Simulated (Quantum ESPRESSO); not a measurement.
# Boron phosphide under pressure: pressure coefficient and volume deformation potential of the band gap

## Problem

Cubic boron phosphide, BP, has the zinc-blende structure (space group F-43m, 2 atoms in the cell). It is a semiconductor with an indirect gap and conducts heat very well. Anyone who reads its absorption edge in a pressure cell, or estimates the hydrostatic part of a band-edge shift in a device layer, needs to know how the gap follows compression, and whether pressure or volume is the better variable for extrapolation.

The gap and the pressure have been computed at five volumes. The cell nearest zero pressure serves as the pivot. A sixth cell, more compressed than the others, is withheld from the fits, and its quantities carry a star.

| quantity | symbol | value | unit | origin |
| --- | --- | --- | --- | --- |
| gap of the pivot row, nearest zero pressure | $E_0$ | 1.145 | eV | computed [1] |
| pressure there | $P_0$ | −0.013 | GPa | computed [1] |
| volume an atom there | $V_0$ | 11.3395 | Å³ | computed [1] |
| pressure of the withheld cell | $P^*$ | 5.635 | GPa | computed [1] |
| its volume an atom | $V^*$ | 10.9993 | Å³ | from the cell |
| gap of the most compressed fitted row | $E_1$ | 1.126 | eV | computed [1] |
| its volume an atom | $V_1$ | 11.1694 | Å³ | computed [1] |
| its pressure | $P_1$ | 2.710 | GPa | computed [1] |

[1] Computed: Quantum ESPRESSO 7.5, DFT LDA, scalar-relativistic, plane waves, GBRV ultrasoft pseudopotentials.

Three stretched cells, which a calculation can hold at negative pressure, complete the set. Their volumes are 11.5096, 11.6797 and 11.9065 Å³ an atom, their gaps 1.164, 1.182 and 1.205 eV, and their pressures relative to the pivot −2.535, −4.896 and −7.791 GPa.

1. Suppose that the gap is linear in $\ln V$. Derive its dependence on pressure to second order, and the ratio of the quadratic to the linear coefficient.
2. Find both coefficients from the five cells by least squares.
3. Find the volume deformation potential from the pivot and the most compressed fitted cell. Does the stiffening of the crystal account for the curvature in pressure?
4. Predict the gap of the withheld cell from its pressure and from its volume. Which law does better?

## From bond length to pressure

Under hydrostatic pressure a zinc-blende crystal keeps its shape, so all bonds scale as $V^{1/3}$. The gap is then a function of $\ln V$ alone. The first approximation is to keep only the linear term of its expansion about the pivot:

$$E_g = E_0 + a_V \ln\frac{V}{V_0}.$$

The second is Murnaghan's assumption that the bulk modulus rises linearly with pressure. With $p = P - P_0$,

$$-V\frac{dp}{dV} = B_0 + B'p .$$

Separating the variables and integrating from the pivot gives

$$\ln\frac{V}{V_0} = -\int_0^p \frac{dp'}{B_0 + B'p'} = -\frac{1}{B'}\ln\left(1+\frac{B'p}{B_0}\right) = -\frac{p}{B_0} + \frac{B'p^2}{2B_0^2} - \dots$$

The third approximation is to stop at the second order:

$$E_g = E_0 + \alpha p + \beta p^2,\qquad \alpha = -\frac{a_V}{B_0},\qquad \beta = \frac{a_V B'}{2B_0^2},\qquad \frac{\beta}{\alpha} = -\frac{B'}{2B_0}.$$

The two coefficients have opposite signs. Even with a constant $a_V$ the shift is sublinear, because each further GPa compresses a stiffer crystal by less.

## Pressure coefficient and curvature

Dividing the shift by $p$ turns the parabola into a straight line. With energies in eV and $p$ in GPa, the factor $10^3$ gives meV/GPa:

$$Y = \frac{10^3\,(E_g - E_0)}{p} = \alpha + \beta p .$$

Least squares minimises $\sum (Y_i - \alpha - \beta p_i)^2$. A zero derivative with respect to $\alpha$ gives $\alpha = \bar Y - \beta\bar p$. Inserting this and setting the derivative with respect to $\beta$ to zero gives

$$\beta = \frac{S_{xy}}{S_{xx}},\qquad S_{xx}=\sum u_i^2,\quad S_{xy}=\sum u_i w_i,\quad u_i = p_i-\bar p,\quad w_i = Y_i-\bar Y .$$

Fitted rows beside the pivot; u = p less its mean, w = Y less its mean; the sums of the last two columns are S_xx and S_xy (computed: Quantum ESPRESSO 7.5, DFT LDA, scalar-relativistic, plane waves, GBRV ultrasoft pseudopotentials):

| V (Å³ an atom) | E_g (eV) | p (GPa) | Y (meV/GPa) | u | w | u² | u·w |
| --- | --- | --- | --- | --- | --- | --- | --- |
| 11.1694 | 1.126 | 2.723 | −7.0 | 5.8478 | 0.45 | 34.197 | 2.6315 |
| 11.5096 | 1.164 | −2.535 | −7.5 | 0.5898 | −0.05 | 0.348 | −0.0295 |
| 11.6797 | 1.182 | −4.896 | −7.6 | −1.7712 | −0.15 | 3.137 | 0.2657 |
| 11.9065 | 1.205 | −7.791 | −7.7 | −4.6662 | −0.25 | 21.773 | 1.1665 |
| sum |  | −12.499 | −29.8 |  |  | 59.455 | 4.0342 |
| mean |  | −3.1248 | −7.45 |  |  |  |  |

The slope and the intercept are

$$\beta = \frac{4.0342}{59.455} = 0.0679\ \text{meV/GPa}^2,$$

$$\alpha = -7.45 - 0.0679\times(-3.1248) = -7.24\ \text{meV/GPa}.$$

The gap closes under pressure. This is the usual behaviour of tetrahedral semiconductors whose conduction minimum lies near the X point of the zone.

Residuals of the line, Y less (intercept + slope × p) (arithmetic):

| p | Y | line | residual |
| --- | --- | --- | --- |
| 2.723 | −7.0 | −7.06 | 0.06 |
| −2.535 | −7.5 | −7.41 | −0.09 |
| −4.896 | −7.6 | −7.57 | −0.03 |
| −7.791 | −7.7 | −7.77 | 0.07 |

The gaps are printed to 1 meV, so a difference of two can be wrong by up to 1 meV. In $Y$ this is about 0.4 meV/GPa for the cells next to the pivot and 0.1 meV/GPa for the most stretched one. All residuals lie within these bounds, and the line agrees with the data.

For the scatter, the residuals are recomputed from the printed $\alpha$ and $\beta$ without rounding, squared and summed. The sum is divided by $n-2=2$ and the root taken:

$$s = \sqrt{\frac{\sum r_i^2}{n-2}} = 0.090\ \text{meV/GPa}.$$

## Deformation potential and stiffening

The straight line in $\ln V$ through the pivot and the most compressed fitted cell has the slope

$$a_V = \frac{E_1-E_0}{\ln(V_1/V_0)} = \frac{1.126-1.145}{\ln(11.1694/11.3395)} = 1.26\ \text{eV}.$$

The bulk modulus follows from the cells on either side of the pivot. The stretched one has the pressure $-0.013-2.535=-2.548$ GPa, so

$$B_0 = \frac{2.710-(-2.548)}{\ln(11.5096/11.1694)} = 175\ \text{GPa}.$$

As a check, $-a_V/B_0 = -1.26/175$ eV/GPa, or −7.2 meV/GPa, which agrees with the fitted $\alpha$.

The fitted ratio, and the ratio expected from stiffening alone with a typical $B' = 4.5$, are

$$\frac{\beta}{\alpha} = \frac{0.0679}{-7.24} = -0.0094\ \text{GPa}^{-1},\qquad -\frac{B'}{2B_0} = -\frac{4.5}{2\times175} = -0.013\ \text{GPa}^{-1}.$$

Half a meV in the most compressed fitted gap moves $\beta$ by about 0.02 meV/GPa², and half a meV in the pivot gap does about the same. Together they can shift the fitted ratio by more than the difference between the two values. The rounded gaps alone therefore cannot tell the two apart. The full calculation shows that $a_V$ is not quite constant: it grows by a few per cent from the most stretched to the most compressed cell, which offsets part of the stiffening. The computed pressures also give a $B'$ nearer 4 than the typical value used here. Stiffening thus explains the sign and the order of size of the curvature, but taken alone it gives somewhat too much.

## The withheld cell

Its pressure relative to the pivot is

$$p^* = 5.635-(-0.013) = 5.648\ \text{GPa}.$$

The quadratic law gives

$$E^*_P = 1.145 + 5.648\times\frac{-7.24+0.0679\times5.648}{10^3} = 1.145 + 5.648\times\frac{-6.857}{10^3} = 1.106\ \text{eV}.$$

Without the quadratic term, the tangent at the pivot gives

$$E^*_{\rm lin} = 1.145 + 5.648\times\frac{-7.24}{10^3} = 1.104\ \text{eV}.$$

The line in $\ln V$ gives

$$E^*_V = 1.145 + 1.26\,\ln\frac{10.9993}{11.3395} = 1.107\ \text{eV}.$$

The withheld cell lies outside the fitted range, so an error of the slope grows with the distance from the mean pressure. For independent scatter $s$ in each row, the variance of $\bar Y$ is $s^2/n$ and that of $\beta$ is $s^2/S_{xx}$, and the two errors are uncorrelated. Adding the scatter of the new row itself gives

$$\sigma_{\rm pred} = s\sqrt{1+\frac1n+\frac{(p^*-\bar p)^2}{S_{xx}}} = 0.090\sqrt{1+\frac14+\frac{8.773^2}{59.455}} = 0.090\sqrt{1+\frac14+1.294} = 0.14\ \text{meV/GPa}.$$

Multiplied by $p^*$, this is about 0.8 meV in the gap. The scatter here is rounding and misfit, so the figure is a guide and carries no confidence level.

| quantity | this estimate | held against | unit | estimate less reference |
| --- | --- | --- | --- | --- |
| gap of the withheld cell, quadratic in P | 1.106 | 1.106 (a) | eV | 0 |
| the same, linear in P | 1.104 | 1.106 (a) | eV | −0.0020 |
| the same, linear in ln V | 1.107 | 1.106 (a) | eV | +0.0010 |

(a) Full calculation of the withheld volume, by Quantum ESPRESSO 7.5, DFT LDA, scalar-relativistic, plane waves, GBRV ultrasoft pseudopotentials.

## Pressure or volume?

The quadratic law in $P$ and the line in $\ln V$ both agree with the full calculation, and neither is the better predictor here. Their misses, 0 and 1 meV, lie within the rounding: half a meV in the most compressed fitted gap alone moves either prediction by about 1 meV. The line in $\ln V$ reaches this agreement with one fitted coefficient, the parabola with two. The tangent in $P$ comes out 2 meV too low, because it drops the quadratic term, which is positive and about that large here.

The reference is a calculation at the same LDA level, so the agreement supports the laws of compression and not the size of the gap, which LDA makes too small. The shift is more trustworthy. The gap is also read only at the points of the self-consistency mesh, which can miss the exact conduction minimum, but such an offset largely cancels between neighbouring cells. A constant error in the zero of the computed stress cancels in $p$.

Up to about 6 GPa of compression, either law can thus stand in for the full LDA calculation to within 1 or 2 meV. Much further out they part: the parabola has its minimum where $\alpha+2\beta p=0$, near 50 GPa, and would then make the gap reopen, a product of the truncated series. The line in $\ln V$ has no such turning point and is the safer form there, as long as the same band edges bound the gap. Neither law covers a layer strained by its substrate, where unequal strains also split the conduction valleys.

Measured cost of this study's runs, whether or not they are used above (Quantum ESPRESSO's pw.x, LDA, BP, 2 atoms, cutoff 40 Ry), all on 8 MPI ranks of Intel Xeon 6975P-C (Granite Rapids), shared host:

| run | k-mesh | runs | wall time |
| --- | --- | --- | --- |
| cell relaxation | 10×10×10 | 1 | 3.3 s |
| SCF | 12×12×12 | 6 | 1.8 to 2 s each |

[Starting structures of one or more of these runs were taken from the Crystallography Open Database.]
